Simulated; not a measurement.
# GaAs (F-43m): modes against uniaxial strain along [110], part 2 of 2

Wanted: the shifts of the zone-centre modes of GaAs (F-43m) with strain.

DFT LDA, scalar-relativistic, plane waves, PAW; PAW set soft_1.

So far, highest optical mode at the zone centre (no LO-TO term) (cm⁻¹): step 4 (zone-centre response at rest) 269; step 6 (occupations Gaussian, smearing width 0.02 eV, strain 4 %) 268.

## 7. A member of the series: uniaxial strain of -4 % along [110] (continued)

Relaxation path:

| step | energy less that of the first step (eV) | largest force component (eV/Å) | pressure (GPa) | volume (Å³) |
| --- | --- | --- | --- | --- |
| 1 | 0.0000 | 0.0950 | 2.17 | 42.81 |
| 2 | -0.0007 | 0.0283 | 1.82 | 42.97 |
| 3 | -0.0007 | 0.0004 | 1.76 | 43.00 |
| 4* | -0.0008 | 0.0005 | 1.76 | 43.00 |

Relaxation steps marked * repeat the geometry before them on a plane-wave basis chosen anew for their cell, so energy and pressure can jump there.

The run keeps the 4 symmetry operations that it works with, so distortions that break them were not tested.

| conventional cell, symmetrised | before | after | change |
| --- | --- | --- | --- |
| a (Å) | 3.804 | 3.804 | +0.0 % |
| b (Å) | 3.965 | 3.966 | +0.0 % |
| c (Å) | 5.677 | 5.701 | +0.4 % |
| volume (Å³/atom) | 21.40 | 21.50 | +0.5 % |

The relaxed structure:

```
Ga As
1.0
    -0.05750    2.74711    2.85030
     2.74711   -0.05750    2.85030
     2.68962    2.68962    0.00000
Ga As
1 1
Cartesian
  0.0000 0.0000 0.0172
  4.0344 4.0344 4.2583
```

This step gave:

| Property | Result |
| --- | --- |
| pressure | 1.760 GPa |
| gap on the k-mesh | 0.3248 eV |
| volume per atom | 21.50 Å³ |

The largest force component left is 0.47 meV/Å.

## 8. Modes of this member: uniaxial strain of -4 % along [110]

The zone-centre modes follow for uniaxial strain of -4 % along [110].

Input file input.yaml:

```yaml
crystal:
  lattice:
    - [-0.0574957968, 2.7471146749, 2.8503029092]
    - [2.7471146749, -0.0574957968, 2.8503029092]
    - [2.6896188781, 2.6896188781, 0.0]
  atoms:
    - { symbol: Ga, position: [0.0030087786, 0.0030087786, -0.0030087786] }
    - { symbol: As, position: [0.7469912214, 0.7469912214, 0.7530087786] }
kpoints:
  mp_grid: { grid: [20, 20, 20] }
hamiltonian:
  xc: lda
  pseudopotentials: { kind: paw, paw: { folder: soft_1 }, xc_functional: pbe }
scf:
  occupations: { method: fixed }
output:
  eigenvalues: true
phonons:
  method: dfpt
```

On the command line:

```console
$ dft run input.yaml --threads 4 --pin off --max-ram 10240MiB --backend cpu --events-out ev --progress --plain --runs-dir out
```

Elapsed: 4 min, on 4 threads of Arm Neoverse V1, shared host; peak memory 4.7 GiB.

This step gave:

```
sum-rule residual before enforcement                    : 1.38e-4 eV/Å²
highest optical mode at the zone centre (no LO-TO term) : 278.0 cm⁻¹
lowest optical zone-centre mode                         : 270.3 cm⁻¹
```

Without the LO-TO term. Patterns of degenerate modes are one choice out of their space. Modes at Γ, with each element's share of the kinetic energy:

| mode | frequency (cm⁻¹) | symmetry | Ga % | As % |
| --- | --- | --- | --- | --- |
| 1 | 0.0 | acoustic | 48 | 52 |
| 2 | 0.0 | acoustic | 48 | 52 |
| 3 | 0.0 | acoustic | 48 | 52 |
| 4 | 270.3 | B2 | 52 | 48 |
| 5 | 277.0 | A1 | 52 | 48 |
| 6 | 278.0 | B1 | 52 | 48 |

Without the LO-TO term the lowest optical mode is real, 270 cm⁻¹, and the highest lies at 278.0 cm⁻¹.

For the highest optical mode at the zone centre (no LO-TO term), step 4 gave 269 cm⁻¹; this run, with strain -4 %, gives 278 cm⁻¹ (+3 %).

## 9. All members side by side

The members are set side by side, also those not shown above.

Stress is positive in compression; energies are extrapolated to zero smearing, and E0 is that at rest; the edges not held and the atoms are relaxed in each cell. State of the crystal along the series:

| strain (%) | stress along the axis (GPa) | free strain along [-110] (%) | free strain along [001] (%) | E - E0 (meV/atom) | gap on mesh (eV) |
| --- | --- | --- | --- | --- | --- |
| -4 | 5.281 | 0.1044 | 1.735 | 14.2 | 0.3248 |
| -3 | 3.865 | 0.0726 | 1.312 | 7.835 | 0.385 |
| -2 | 2.514 | 0.04461 | 0.8818 | 3.415 | 0.4319 |
| -1 | 1.227 | 0.02051 | 0.4461 | 0.8377 | 0.4664 |
| 0 | 0.002421 | 0 | 0 | 0 | 0.4901 |
| 1 | -1.162 | -0.01415 | -0.4509 | 0.8009 | 0.4138 |
| 2 | -2.264 | -0.02635 | -0.9062 | 3.142 | 0.3427 |
| 3 | -3.307 | -0.03419 | -1.369 | 6.927 | 0.2838 |
| 4 | -4.289 | -0.03755 | -1.838 | 12.06 | 0.2482 |

Without the LO-TO term; optical modes are counted from below at rest and tracked from member to member by their patterns, and modes that stay within 0.3 cm⁻¹ of each other stand once; labels, where given, are those at rest; the edges not held and the atoms are relaxed in each cell. Optical modes along the series:

| strain (%) | optical mode 1 T2, moving along [110] (cm⁻¹) | optical mode 2 T2, moving along [001] (cm⁻¹) | optical mode 3 T2, moving along [-110] (cm⁻¹) |
| --- | --- | --- | --- |
| -4 | 278 | 277 | 270.3 |
| -3 | 276.2 | 274.9 | 269.8 |
| -2 | 274.1 | 272.8 | 269.3 |
| -1 | 271.6 | 270.7 | 268.9 |
| 0 | 268.7 | 268.7 | 268.7 |
| 1 | 265.5 | 266.7 | 268.5 |
| 2 | 261.9 | 264.7 | 268.3 |
| 3 | 258.1 | 262.8 | 268.2 |
| 4 | 254 | 260.9 | 268.1 |

Value and slope at zero strain of a cubic (a lower polynomial where under five rows exist) through the rows within 2 % of rest. Slopes at rest:

| mode | frequency (cm⁻¹) | shift per percent of strain (cm⁻¹) | shift per GPa of compressive stress (cm⁻¹) |
| --- | --- | --- | --- |
| optical mode 1 T2, moving along [110] | 268.7 | -3.05 | 2.55 |
| optical mode 2 T2, moving along [001] | 268.7 | -2 | 1.68 |
| optical mode 3 T2, moving along [-110] | 268.7 | -0.22 | 0.19 |

## 10. Results

```
members                                                          : 9
highest optical mode at the zone centre (no LO-TO term), at rest : 268.7 cm⁻¹
Young’s modulus along [110]                                      : 119 GPa
optical mode 1 T2, moving along [110], shift per percent         : -3.05 cm⁻¹
optical mode 2 T2, moving along [001], shift per percent         : -2.00 cm⁻¹
optical mode 3 T2, moving along [-110], shift per percent        : -0.22 cm⁻¹
```

The stress changes by 1.19 GPa for each percent, a Young’s modulus of 119 GPa along [110]. For each percent the free edges respond with -0.02 % along [-110] and -0.45 % along [001]. The strain lowers the symmetry: the level at 268.7 cm⁻¹ splits, into 278.0, 277.0 and 270.3 cm⁻¹ at -4 %. Within 2 % of rest optical mode 3 T2, moving along [-110] bends away from a straight line, so a single slope holds only near rest. The fastest shift in the table of slopes is -3.0 cm⁻¹ for each percent (optical mode 1 T2, moving along [110]), or 2.5 cm⁻¹ for each GPa of compressive stress. For small strain, the measured shift of a line that Raman or infrared light can see, divided by its slope, estimates the stress, if the state of stress is of this kind. For infrared-active modes these slopes hold for the transverse lines; longitudinal ones carry the field and shift otherwise. With the field response the log warns that the k mesh is coarse for the force constants too, so the frequencies are to be taken as unconverged. These are harmonic frequencies at zero temperature: anharmonic shifts, linewidths and thermal expansion are left out. The PAW files were made for PBE; the program adapts parts of them to the functional of the run, but their partial waves stay those of PBE, an approximation that was not tested in this session. Only the zone centre was solved, so an instability at another wavevector cannot show here.

[Logs are printed without paths, hosts, clocks, repeated set-up lines and the standing remarks that a program may print on its own settings, such as how far it seeks lower states.]

[Hosts, paths, dates, database ids (printed as entryN), source tags and the programs' standing remarks are cut or masked in the printed files.]
